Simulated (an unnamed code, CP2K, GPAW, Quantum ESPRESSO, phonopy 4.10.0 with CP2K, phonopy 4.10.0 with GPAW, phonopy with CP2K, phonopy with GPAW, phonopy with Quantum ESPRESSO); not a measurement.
# ZrO2 (Cubic zirconia): phonons from several programs, part 3 of 4

Aim: the phonons of ZrO2 (Cubic zirconia) from the forces of several programs and bases.

Quantum ESPRESSO 7.5; DFT PBE, scalar-relativistic, plane waves, JTH PAW pseudopotentials (first level; the others are named where they enter).

So far, highest frequency (cm⁻¹): step 5 (from forces to phonons, Quantum ESPRESSO PBE (own cell)) 664; step 8 (from forces to phonons, GPAW PBE (own cell)) 666.

The database entry behind the starting cell differs from later determinations by our own check (about 0.5 % short), so it need not match the best structure at ambient conditions.

## Step 11: Displaced cells, CP2K PBE SZV-MOLOPT-SR-GTH (own cell)

Level of this step: DFT PBE, Gaussian and plane waves, SZV-MOLOPT-SR-GTH basis, GTH pseudopotentials (CP2K).

The input, forces.py:

```python
import os
import numpy as np
from ase.io import read, write
from ase.units import Rydberg
from ase.calculators.cp2k import CP2K
from glob import glob

INP = '''&FORCE_EVAL
 &DFT
  &XC
   &XC_FUNCTIONAL PBE
   &END
  &END
  &MGRID
   REL_CUTOFF 60
  &END
  &QS
   EPS_DEFAULT 1E-12
  &END
  &KPOINTS
   SCHEME MONKHORST-PACK 2 2 2
   GAMMA_CENTERED T
  &END
  &SCF
   EPS_SCF 2E-8
   SCF_GUESS ATOMIC
   ADDED_MOS 48
   &DIAGONALIZATION
   &END
   &MIXING
    METHOD BROYDEN_MIXING
    ALPHA 0.2
    NBUFFER 10
   &END
   &SMEAR
    METHOD FERMI_DIRAC
    ELECTRONIC_TEMPERATURE 300
   &END
  &END
 &END
&END'''

def calculator(label):
    return CP2K(command='mpirun -n 4 cp2k.psmp -s', label=label, xc=None, basis_set='SZV-MOLOPT-SR-GTH', basis_set_file='BASIS_MOLOPT',
                potential_file='GTH_POTENTIALS', pseudo_potential='GTH-PBE', cutoff=1200 * Rydberg, max_scf=200,
                stress_tensor=False, print_level='MEDIUM', inp=INP)

forces = []
for name in sorted(glob('POSCAR-*')):
    atoms = read(name, format='vasp')
    atoms.calc = calculator(name.replace('POSCAR', 'disp'))
    forces.append(atoms.get_forces())
    print(name, 'energy', round(atoms.get_potential_energy(), 6), 'eV  largest force', round(float(abs(forces[-1]).max()), 5), 'eV/A', flush=True)
    atoms.calc.close()
np.save('forces.npy', np.array(forces))
```

The input, POSCAR:

```
Zr O 
 1.0000000000000000
    -2.5717328999999998    0.0000000000000000    2.5717328999999998
     0.0000000000000000    2.5717328999999998    2.5717328999999998
    -2.5717328999999998    2.5717329000000002    0.0000000000000000
 Zr  O  
   1   2
Direct
 -0.0000000000000000  0.0000000000000000 -0.0000000000000000
  0.7499999999999998  0.7499999999999999  0.7500000000000002
  0.2500000000000000  0.2500000000000000  0.2500000000000000
```

The input, displace.py:

```python
import phonopy
from phonopy.interface.calculator import read_crystal_structure, write_supercells_with_displacements

cell, info = read_crystal_structure('POSCAR', interface_mode='vasp')
ph = phonopy.Phonopy(cell, supercell_matrix=[2, 2, 2], primitive_matrix='P')
ph.generate_displacements(distance=0.02)
write_supercells_with_displacements('vasp', ph.supercell, ph.supercells_with_displacements)
ph.save('phonopy_disp.yaml')
print(len(ph.supercells_with_displacements), 'displaced supercells of', len(ph.supercell), 'atoms')
```

Started as:

```
$ python displace.py
$ python forces.py
```

What it wrote:

```text
POSCAR-001 energy -17261.576636 eV  largest force 0.14692 eV/A
POSCAR-002 energy -17261.576368 eV  largest force 0.16296 eV/A
```

Numbers from this step:

```
net force left over, by displaced cell : 1.20e-4, 0.02218 eV/Å
```

The largest force components lie between 0.15 and 0.16 eV/Å. The forces don't sum to zero: up to 0.022 eV/Å is left over, a ripple of the grid that the frequencies inherit.

## Step 12: Force constants by phonopy, CP2K PBE SZV-MOLOPT-SR-GTH (own cell)

The input, phonons.py:

```python
import numpy as np
import phonopy

ph = phonopy.load('phonopy_disp.yaml', produce_fc=False, is_nac=False)
f = np.load('forces.npy')
ph.forces = f - f.mean(axis=1, keepdims=True)
ph.produce_force_constants()
ph.symmetrize_force_constants()
ph.run_mesh([2, 2, 2], is_gamma_center=True)
for q, w, x in zip(ph.mesh.qpoints, ph.mesh.weights, ph.mesh.frequencies):
    print('q', np.round(q, 4), 'weight', w, 'THz', np.round(x, 3))
ph.run_mesh([15, 15, 15], is_gamma_center=True)
ph.run_thermal_properties(temperatures=[100, 300], cutoff_frequency=0.05)
for t, F, S, C in zip(*ph.thermal_properties.thermal_properties):
    print(f'T {t:.0f} K  F {F:.3f} kJ/mol  S {S:.3f} J/K/mol  Cv {C:.3f} J/K/mol')
```

Started as:

```
$ python phonons.py
```

What it wrote:

```text
q [0. 0. 0.] weight 1 THz [-0.     0.     0.     1.672  1.672  1.672 16.354 16.354 16.354]
q [-0.5  0.   0. ] weight 4 THz [ 0.97   0.97   7.765 11.461 11.461 14.416 14.416 14.843 16.38 ]
q [-0.5 -0.5  0. ] weight 3 THz [-8.667  2.039  2.039  7.969  7.969 10.024 16.736 16.736 19.714]
T 100 K  F 16.221 kJ/mol  S 23.561 J/K/mol  Cv 25.218 J/K/mol
T 300 K  F 6.736 kJ/mol  S 69.128 J/K/mol  Cv 57.575 J/K/mol
```

Numbers from this step:

| Item | Value |
| --- | --- |
| share of modes beyond 3i cm⁻¹ on the dense interpolated mesh | 0.0238 |
| lowest frequency on the path | -289.1 cm⁻¹ |
| highest optical zone-centre mode (no LO-TO term) | 545.5 cm⁻¹ |
| lowest optical zone-centre mode | 55.78 cm⁻¹ |
| lowest mode on the q mesh (acoustic ones at the zone centre apart) | -289.1 cm⁻¹ |

No LO-TO term; unit eigenvectors of the mass-weighted matrix. Modes at Γ, with each element's share of the kinetic energy:

```
mode  frequency (cm⁻¹)  symmetry  Zr %  O %
   1               0.0       T1u    74   26
   2               0.0       T1u    74   26
   3               0.0       T1u    74   26
   4              55.8       T1u    26   74
   5              55.8       T1u    26   74
   6              55.8       T1u    26   74
   7             545.5       T2g     0  100
   8             545.5       T2g     0  100
   9             545.5       T2g     0  100
```

Displacements in mode 6 (55.8 cm⁻¹), the largest set to 1:
```
Zr1 -0.04  0.09 -0.35
O2   0.13 -0.24  1.00
O3   0.13 -0.24  1.00
```

Displacements in mode 8 (545.5 cm⁻¹), the largest set to 1:
```
Zr1  0.00  0.00  0.00
O2  -0.19  1.00 -0.15
O3   0.19 -1.00  0.15
```

Frequencies (cm⁻¹) at each irreducible wavevector; negative means imaginary. Frequencies by wavevector:

```
q (fractions)  star  mode 1  mode 2  mode 3  mode 4  mode 5  mode 6  mode 7  mode 8  mode 9
        0 0 0     1       0       0       0   55.78   55.78   55.78   545.5   545.5   545.5
     -0.5 0 0     4   32.36   32.36     259   382.3   382.3   480.9   480.9   495.1   546.4
  -0.5 -0.5 0     3  -289.1   68.01   68.01   265.8   265.8   334.4   558.2   558.2   657.6
```

The thermal lines of the log leave the imaginary modes out and are not taken as results.

The highest mode goes from 664 cm⁻¹ in the first level to 658 cm⁻¹, in a cell 1.9 % larger, which alone would push it that way.

## Step 13: Side by side: Quantum ESPRESSO PBE JTH PAW 50 (own cell) and CP2K PBE SZV-MOLOPT-SR-GTH 1200 (own cell)

Modes are paired by rank here, not by symmetry.

Numbers from this step:

```
root-mean-square difference             : 65.63 cm⁻¹
largest difference                      : 163.9 cm⁻¹
root-mean-square difference on the path : 43.9 cm⁻¹
largest difference on the path          : 238.2 cm⁻¹
```

The 12 of 24 modes that differ most. Frequencies side by side:

```
q (reciprocal lattice)  mode  Quantum ESPRESSO PBE JTH PAW 50 (own cell) (cm⁻¹)  CP2K PBE SZV-MOLOPT-SR-GTH 1200 (own cell) (cm⁻¹)
                 0 0 0     4                                              219.7                                              55.78
                 0 0 0     5                                              219.7                                              55.78
                 0 0 0     6                                              219.7                                              55.78
              -0.5 0 0     1                                              107.7                                              32.36
              -0.5 0 0     2                                              107.7                                              32.36
              -0.5 0 0     3                                              240.1                                                259
              -0.5 0 0     9                                                565                                              546.4
           -0.5 -0.5 0     1                                             -220.5                                             -289.1
           -0.5 -0.5 0     2                                              114.8                                              68.01
           -0.5 -0.5 0     3                                              114.8                                              68.01
           -0.5 -0.5 0     7                                              536.1                                              558.2
           -0.5 -0.5 0     8                                              536.1                                              558.2
```

Lines: Quantum ESPRESSO PBE JTH PAW 50 (own cell). Phonon branches along the path, in cm⁻¹:

```
  point  branch 1  branch 2  branch 3  branch 4  branch 5  branch 6  branch 7  branch 8  branch 9
      Γ         0         0         0       220       220       220       550       550       550
halfway        61        61       249       276       276       371       502       553       553
      X      -220       115       115       280       280       344       536       536       664
halfway      -190       115       142       285       294       336       533       540       658
      U       -72       114       192       290       302       351       522       548       641
      K       -72       114       192       290       302       351       522       548       641
halfway        97       107       214       274       391       446       452       495       573
      Γ         0         0         0       220       220       220       550       550       550
halfway        94        94       180       318       318       390       510       510       549
      L       108       108       240       379       379       485       485       494       565
halfway       108       194       223       282       308       434       475       579       586
      W       109       153       167       253       253       441       441       611       614
halfway      -157       112       168       256       312       346       512       562       651
      X      -220       115       115       280       280       344       536       536       664
```

The same for CP2K PBE SZV-MOLOPT-SR-GTH 1200 (own cell):

```
point  branch 1  branch 2  branch 3  branch 4  branch 5  branch 6  branch 7  branch 8  branch 9
    Γ         0         0         0        56        56        56       546       546       546
    X      -289        68        68       266       266       334       558       558       658
    U      -178        55       181       278       294       340       539       560       642
    K      -178        55       181       278       294       340       539       560       642
    Γ         0         0         0        56        56        56       546       546       546
    L        32        32       259       382       382       481       481       495       546
    W        66        68        79       241       241       451       451       619       621
    X      -289        68        68       266       266       334       558       558       658
```

The first set of phonon branches as a text plot (rows in cm⁻¹):

```
    644 |          *********                                *****
    605 |        **         ***                       *******
    565 |*********       ***   ************************      **
    525 |  **     *************  ****   *****     ***         ***
    485 |    * *            ** ****          **********     **
    446 |     *              ** *             *    *********
    406 |    *              * ****          **             **
    366 |      *          ** *   **        *  *******        *
    327 |   *     ***********     **      * **       **       ***
    287 |  *   *************   *** *     ***         ***    ** **
    247 | ******            ****  ***** **      ****** ***** **
    207 |**   *  *        ***   **   ***     ***      ***   *
    168 |    *          **  ***   *        **        *  **** **
    128 |   *       ************   *      *       ***  **********
     88 |  *    ****      **    *****   ***************
     48 | * ****                  ***** **
      9 |***                        ****
    -31 |                                                   *
    -71 |
   -110 |                *
   -150 |          *    *                                    *
   -190 |           *  *                                      **
   -230 |            **                                         *
   -269 |
         Γ           X   K             Γ         L        W     X
```

Differences on the mesh leave out the acoustic modes at Γ and count each listed wavevector once.

The largest difference on the solved modes is 163.9 cm⁻¹, 25 % of the first level's highest frequency, between 220 and 56 cm⁻¹ as paired by rank.

## Step 14: Displaced cells, GPAW PBE sz(dzp)

Atomic orbitals (sz(dzp)) on a grid make a smaller and less complete basis than plane waves.

This step: DFT PBE, scalar-relativistic, numerical atomic orbitals (sz(dzp)), GPAW PAW setups (GPAW 26.7.0).

The input, forces.py:

```python
import os
import numpy as np
from ase.io import read, write
from gpaw import GPAW, FermiDirac
from glob import glob
from ase.parallel import parprint, world

def calculator(label):
    return GPAW(mode='lcao', basis='sz(dzp)', h=0.14, xc='PBE', kpts={'size': (3, 3, 3), 'gamma': True},
                occupations=FermiDirac(0.01), convergence={'density': 1e-7}, maxiter=200, txt=label + '.txt')

forces = []
for name in sorted(glob('POSCAR-*')):
    atoms = read(name, format='vasp')
    atoms.calc = calculator(name.replace('POSCAR', 'disp'))
    forces.append(atoms.get_forces())
    parprint(name, 'energy', round(atoms.get_potential_energy(), 6), 'eV  largest force', round(float(abs(forces[-1]).max()), 5), 'eV/A', flush=True)
if world.rank == 0:
    np.save('forces.npy', np.array(forces))
```

The input, POSCAR:

```
Zr O 
 1.0000000000000000
    -2.5559225000000017    0.0000000000000000    2.5559225000000021
     0.0000000000000000    2.5559225000000021    2.5559225000000017
    -2.5559225000000017    2.5559225000000021    0.0000000000000000
 Zr  O  
   1   2
Direct
  0.0000000000000000  0.0000000000000000 -0.0000000000000000
  0.7500000000000000  0.7499999999999999  0.7500000000000001
  0.2500000000000000  0.2500000000000000  0.2500000000000000
```

displace.py is that of step 11.

Started as:

```
$ python displace.py
$ mpirun -n 4 gpaw python forces.py
```

What it wrote:

```text
POSCAR-001 energy -205.446242 eV  largest force 0.243 eV/A
POSCAR-002 energy -205.44674 eV  largest force 0.18817 eV/A
```

Numbers from this step:

```
net force left over, by displaced cell : 0.00123, 0.00355 eV/Å
```

The largest force components lie between 0.19 and 0.24 eV/Å.

## Step 15: From forces to phonons, GPAW PBE sz(dzp)

phonons.py is that of step 12.

Started as:

```
$ python phonons.py
```

What it wrote:

```text
q [0. 0. 0.] weight 1 THz [-0.    -0.     0.     8.292  8.292  8.292 17.784 17.784 17.784]
q [-0.5  0.   0. ] weight 4 THz [ 3.903  3.903  9.051 12.397 12.397 15.267 15.635 15.635 17.36 ]
q [-0.5 -0.5  0. ] weight 3 THz [-6.034  4.693  4.693  9.92   9.92  10.819 16.927 16.927 20.487]
T 100 K  F 19.738 kJ/mol  S 9.999 J/K/mol  Cv 18.939 J/K/mol
T 300 K  F 13.587 kJ/mol  S 51.050 J/K/mol  Cv 55.949 J/K/mol
```

Worked out from the results:

| Quantity | Value |
| --- | --- |
| share of modes beyond 3i cm⁻¹ on the dense interpolated mesh | 0.0064 |
| lowest frequency on the path | -201.3 cm⁻¹ |
| highest optical zone-centre mode (no LO-TO term) | 593.2 cm⁻¹ |
| lowest optical zone-centre mode | 276.6 cm⁻¹ |
| lowest mode on the q mesh (acoustic ones at the zone centre apart) | -201.3 cm⁻¹ |

No LO-TO term; unit eigenvectors of the mass-weighted matrix. The modes at Γ (shares of kinetic energy by element, %):

```
mode  frequency (cm⁻¹)  symmetry  Zr %  O %
   1               0.0       T1u    74   26
   2               0.0       T1u    74   26
   3               0.0       T1u    74   26
   4             276.6       T1u    26   74
   5             276.6       T1u    26   74
   6             276.6       T1u    26   74
   7             593.2       T2g     0  100
   8             593.2       T2g     0  100
   9             593.2       T2g     0  100
```

Displacements in mode 6 (276.6 cm⁻¹), the largest set to 1:
```
Zr1  0.08 -0.35  0.17
O2  -0.23  1.00 -0.50
O3  -0.23  1.00 -0.50
```

Displacements in mode 9 (593.2 cm⁻¹), the largest set to 1:
```
Zr1  0.00  0.00  0.00
O2  -0.69  1.00 -0.37
O3   0.69 -1.00  0.37
```

Frequencies (cm⁻¹) at each irreducible wavevector; negative means imaginary. Frequencies by wavevector:

```
q (fractions)  star  mode 1  mode 2  mode 3  mode 4  mode 5  mode 6  mode 7  mode 8  mode 9
        0 0 0     1       0       0       0   276.6   276.6   276.6   593.2   593.2   593.2
     -0.5 0 0     4   130.2   130.2   301.9   413.5   413.5   509.3   521.5   521.5   579.1
  -0.5 -0.5 0     3  -201.3   156.6   156.6   330.9   330.9   360.9   564.6   564.6   683.4
```

The thermal lines of the log leave the imaginary modes out and are not taken as results.

The highest mode goes from 664 cm⁻¹ in the first level to 683 cm⁻¹ in the same cell.

(Continued in part 4 of 4.)

[Host names and launcher messages were left out of these logs when they were recorded.]

[Logs are printed without paths, hosts, clocks, repeated set-up lines and the standing remarks that a program may print on its own settings, such as how far it seeks lower states.]

[Hosts, paths, dates, database ids (printed as entryN), source tags and the programs' standing remarks are cut or masked in the printed files.]
